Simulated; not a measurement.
# MnS (Pm-3m): the cell at rest, part 2 of 2

Wanted: the relaxed cell of MnS (Pm-3m).

DFT PBEsol, scalar-relativistic, plane waves, PAW; PAW set soft_1.

So far. Step 5 (The orders compared): The start carried on is the antiferromagnetic, q = (0.5, 0.5, 0.5) one. Step 6 (A coarse first look): The coarse mesh shows no gap and a pressure of -5.4 GPa.

## 8. Bringing the structure to rest

The relaxation is repeated from its end on the same settings, as a check that it has come to rest.

File input.yaml:

```yaml
crystal:
  lattice:
    - [2.9822764377, 2.9822764377, 0.0]
    - [2.9822764377, 0.0, 2.9822764377]
    - [2.9822764377, 0.0, -2.9822764377]
  atoms:
    - { symbol: Mn, position: [0.5, 0.25, 0.75], spin: 3.59 }
    - { symbol: Mn, position: [0.5, 0.75, 0.25], spin: -3.59 }
    - { symbol: S, position: [0.0, 0.0, 0.0] }
    - { symbol: S, position: [0.0, 0.5, 0.5] }
kpoints:
  mp_grid: { grid: [14, 14, 14] }
hamiltonian:
  xc: pbesol
  pseudopotentials: { kind: paw, paw: { folder: soft_1 }, xc_functional: pbe }
scf:
  occupations: { method: gaussian, width: 0.1 }
output:
  forces: true
  stress: true
  eigenvalues: true
  populations: true
  write_density: true
  write_potential: true
  elf: true
  volumetric_format: npy
magnetization:
  spin_polarized: true
relax:
  adjacent_minimum: "off"
  f_tol: 0.005
  max_steps: 80
  cell: { stress_tol: 0.05 }
```

On the command line:

```sh
$ dft run input.yaml --threads 4 --pin off --max-ram 10240MiB --backend cpu --events-out ev --progress --plain --runs-dir out
```

Numbers of over 12 decimals in the logs are rounded to 6 here.

The program printed:

```text
[...]
Crystal: 4 atoms, lattice volume = 53.049 Å³
Basis set: ecut = 420 eV, 1037 PW (Γ), exchange–correlation on 60×60×60 points (8 copies of the dense FFT grid, shifted against one another)
Bands: 30, of which v1, the nominal top of the filled ones, is band 21 counted from 1 (20 counted from 0)
Symmetry: 48 space group operations
[...]
- { symbol: Mn, position: [0.5, 0.75, 0.25] }
    - { symbol: S, position: [0.0, 0.0, 0.0] }
    - { symbol: S, position: [0.0, 0.5, 0.5] }
--- Löwdin populations: 4 sites ---
  site symbol       q [e]    m [muB]
     0     Mn     14.2961     3.4566
     1     Mn     14.2961    -3.4566
     2      S      6.4784     0.0000
     3      S      6.4784     0.0000
  spilling = 0.010738 (of n_electrons = 42.000000)
[key lines of the parts left out:]
SCF converged after 5 iterations
Magnetization: 0.0000 μB (21.0000 up, 21.0000 down)
Free energy (F): -9507.899033 eV
Fermi energy:    14.786495 eV
P = ⅓ Tr σ = 0.0083 GPa (0.083 kbar)
```

Elapsed: 8.8 s, on 4 threads of Arm Neoverse V1, shared host; peak memory 0.54 GiB; 33 s of CPU time.

Little changed from the start: no atom moved by 0.005 Å and no cell edge by 0.1 %.

This step gave:

```yaml
site_moments: 3.262, -3.262, -4.87e-17, 4.87e-17 μB
pressure: 0.008343 GPa
```

Spin density in the bc plane at fractional x = 0.000, with atoms of S within 0.2 Å of it.

Ten even steps from '0' (-4.63 × 1e-5 e/Å³) to '9' (4.63 × 1e-5 e/Å³), each cell a mean:
```
54555166454555
55529014454544
43454954555544
58655255455455
20764554454444
63083544555455
66254555554553
35454454544483
55454554447098
54445555654504
45455444134474
55555557923544
55445443691645
54454463374544
```
Columns run along b (4.2 Å), rows up along c (4.2 Å). Atoms in or near the plane, at fractional coordinates: S at (0.00, 0.00), S at (0.50, 0.50).

Electrostatic potential energy in the bc plane at fractional x = 0.000, with atoms of S within 0.2 Å of it. With pseudopotentials it is smooth inside the atoms' cores, unlike the true potential.

Ten even steps from '0' (-28 eV) to '9' (16 eV), each cell a mean:
```
10389999999610
02699999999841
67899999999986
99999987899999
99998632479999
99997200048999
99996012027999
99996101038999
99998410269999
99999866789999
78999999999998
24799999999863
00489999999720
20279999999601
```
Columns run along b (4.2 Å; values clipped at the 3rd and 97th percentile), rows up along c (4.2 Å). Atoms in or near the plane, at fractional coordinates: S at (0.00, 0.00), S at (0.50, 0.50).

ELF in the bc plane at fractional x = 0.000, with atoms of S within 0.2 Å of it. It is the smooth field of the valence electrons, not physical close to the nuclei.

Ten even steps from '_' (0.02) to '@' (0.81), each cell a mean:
```
..==@@%%++::::::::--**@@%%--
##%%@@**--::::::::::==%%@@%%
@@@@**--..--++++==::..==%%@@
##**--..--**%%@@%%++::..==**
--::..--**@@@@@@@@%%++::::--
::::::**@@%%==::**@@%%==::::
::::--##@@##..__::@@@@++::::
::::--**@@%%--..==@@%%++::::
::::::==%%@@%%##%%@@**--::::
++==::..==%%@@@@@@**--..--++
@@%%++::..==**##**--..--**%%
@@@@%%++::::----::..--**@@@@
::**@@%%==::::::::::**@@%%==
__::@@@@++::::::::--##@@##..
```
Columns run along b (4.2 Å), rows up along c (4.2 Å). Atoms in or near the plane, at fractional coordinates: S at (0.00, 0.00), S at (0.50, 0.50).

In this step the volume went from 13.26 to 13.26 Å³/atom.

## 9. Tight relaxation

Phonons need a cell at rest on their own settings, so the relaxation is repeated with tight tolerances on forces and stress, using the mesh and the filling of the phonon run that follows.

input.yaml, the sections that differ from step 8:

```yaml
kpoints:
  mp_grid: { grid: [16, 16, 16] }
scf:
  occupations: { method: gaussian, width: 0.15 }
output:
  forces: true
  stress: true
  eigenvalues: true
  populations: true
relax:
  adjacent_minimum: "off"
  f_tol: 0.001
  max_steps: 60
  cell: { stress_tol: 0.01 }
# crystal, hamiltonian, magnetization: as in step 8
```

The program printed:

```text
[...]
Crystal: 4 atoms, lattice volume = 53.049 Å³
Basis set: ecut = 420 eV, 1037 PW (Γ), exchange–correlation on 60×60×60 points (8 copies of the dense FFT grid, shifted against one another)
Bands: 30, of which v1, the nominal top of the filled ones, is band 21 counted from 1 (20 counted from 0)
Symmetry: 48 space group operations
[...]
- { symbol: Mn, position: [0.500000, 0.75, 0.25] }
    - { symbol: S, position: [0, 0, 0] }
    - { symbol: S, position: [0, 0.5, 0.5] }
--- Löwdin populations: 4 sites ---
  site symbol       q [e]    m [muB]
     0     Mn     14.3083     3.4013
     1     Mn     14.3083    -3.4013
     2      S      6.4625     0.0000
     3      S      6.4625     0.0000
  spilling = 0.010916 (of n_electrons = 42.000000)
[key lines of the parts left out:]
SCF converged after 9 iterations
Magnetization: 0.0000 μB (21.0000 up, 21.0000 down)
Free energy (F): -9507.907671 eV
Fermi energy:    14.893753 eV
P = ⅓ Tr σ = -0.0077 GPa (-0.077 kbar)
```

Wall time 22 s (4 threads); peak memory 0.61 GiB.

Relaxation path:

```tsv
step	energy less that of the first step (eV)	largest force component (eV/Å)	pressure (GPa)	volume (Å³)
1	0.0000	0.0000	-0.22	53.05
2	-0.0002	0.0000	-0.18	52.98
3	-0.0006	0.0000	-0.01	52.67
4*	-0.0003	0.0000	-0.01	52.67
```

Relaxation steps marked * repeat the geometry before them on a plane-wave basis chosen anew for their cell, so energy and pressure can jump there.

Forces are held to the 48 operations that the run works with; a distortion that breaks them can't arise in this run.

```tsv
cell as run	before	after	change
a (Å)	4.218	4.207	-0.2 %
b (Å)	4.218	4.207	-0.2 %
c (Å)	4.218	4.207	-0.2 %
volume (Å³/atom)	13.26	13.17	-0.7 %
```

Final coordinates:

```cif
data_structure
_symmetry_space_group_name_H-M 'P 1'
_symmetry_Int_Tables_number 1
_cell_length_a 4.2075
_cell_length_b 4.2075
_cell_length_c 4.2075
_cell_angle_alpha 90.000
_cell_angle_beta 60.000
_cell_angle_gamma 60.000
_cell_volume 52.67
loop_
_atom_site_label
_atom_site_type_symbol
_atom_site_fract_x
_atom_site_fract_y
_atom_site_fract_z
_atom_site_occupancy
Mn1 Mn 0.50000 0.25000 0.75000 1
Mn2 Mn 0.50000 0.75000 0.25000 1
S3 S 0.00000 0.00000 0.00000 1
S4 S 0.00000 0.50000 0.50000 1
```

Numbers from this step:

```
absolute magnetization : 6.865 μB
site moments           : 3.208, -3.208, -1.08e-16, 1.08e-16 μB
pressure               : -0.007748 GPa
volume per atom        : 13.17 Å³
```

The forces vanish by symmetry and the pressure is -0.008 GPa, within the tolerances set. The cell now holds 13.17 Å³/atom.

## 10. What came out

```json
{
  "space group after relaxation (within 0.01 Å)": "Pm-3m",
  "lattice constant a": "2.975 Å",
  "lattice constant b": "2.975 Å",
  "lattice constant c": "2.975 Å",
  "volume per atom": "13.2 Å³"
}
```

In words: The forces vanish by symmetry and the pressure is -0.008 GPa, within the tolerances set. The cell now holds 13.17 Å³/atom. The relaxation keeps the symmetry of its start, so it says nothing on stability against lower symmetry. The magnetic order is imposed (antiferromagnetic, q = (0.5, 0.5, 0.5), in the reciprocal basis of the primitive cell) and the runs use its cell of 4 atoms, a multiple of the chemical cell, so that Γ here also holds zone-boundary modes of the chemical cell; it can lower the symmetry of the database entry. The magnetic state is the one that the run reached from its starting moments; a lower one was not ruled out. The PAW files were made for PBE and serve the other functionals too.

[Logs are printed without paths, hosts, clocks, repeated set-up lines and the standing remarks that a program may print on its own settings, such as how far it seeks lower states.]

[Hosts, paths, dates, database ids (printed as entryN), source tags and the programs' standing remarks are cut or masked in the printed files.]
